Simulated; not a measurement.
**AgBr (Fm-3m): refractive index against wavelength**

The refractive index of AgBr (Fm-3m) below the direct gap (2.61 eV on the mesh) is read from one computed spectrum, n = √(Re ε).

Cell: a, b, c = 4.059, 4.059, 4.059 Å (primitive vectors), 2 atoms.

Method: PBE, independent particles, k-mesh 9×9×9 with interpolation inside its cells, Gaussian parameter 0.1 eV.

Launch of the response step: `dft run input.yaml --threads 2 --pin off --max-ram 5120MiB --backend cpu --events-out ev --progress --plain --runs-dir out`. The run took 19 s, on 2 threads of Arm Neoverse V2, on a shared host.

| wavelength (nm) | photon energy E (eV) | n |
| --- | --- | --- |
| 3000 | 0.413 | 2.5382 |
| 2000 | 0.620 | 2.5471 |
| 1550 | 0.800 | 2.5579 |
| 1310 | 0.946 | 2.5692 |
| 1064 | 1.165 | 2.5903 |
| 850 | 1.459 | 2.6284 |
| 700 | 1.771 | ? |

In the single-oscillator model n² − 1 = E₀E_d/(E₀² − E²), so 1/(n² − 1) = E₀/E_d − E²/(E₀E_d) is linear in E².

Working, on the rows shown:

| x = E² (eV²) | y = 1/(n² − 1) |
| --- | --- |
| 0.170801 | 0.18374 |
| 0.384302 | 0.182225 |
| 0.639837 | 0.180413 |
| 0.895757 | 0.178546 |
| 1.35784 | 0.175142 |
| 2.12762 | 0.169248 |

Means: x̄ = 0.92936, ȳ = 0.17822. Σ(x − x̄)(y − ȳ) = -0.01909, Σ(x − x̄)² = 2.577. Slope = -0.01909 / 2.577 = -0.007407; intercept = ȳ − slope · x̄ = 0.1851. Turned back into n, the line misses the rows shown by at most 0.00064.

**Question.** Predict the last column of the withheld row from the fit.

**Answer.** At x = 3.1372 the line gives y = 0.16187, that is 2.6792. The run gave 2.6851, so the extrapolation is off by 0.0059, 4 % of the range in the table.

Refitted with all rows, the slope is -0.007639 and the intercept 0.18527. These give E₀ = √(intercept/−slope) = 4.92 eV and E_d = E₀/intercept = 26.6 eV; E₀ is 1.9 times the direct gap. The electronic limit at long wavelengths, without lattice vibrations, is n = √(1 + 1/intercept) = 2.529. The cell comes from an older database entry, whose edges can be off by a per cent or so. Excitons are left out and so are local fields; PBE gaps are as a rule too small. Spin-orbit coupling is left out.
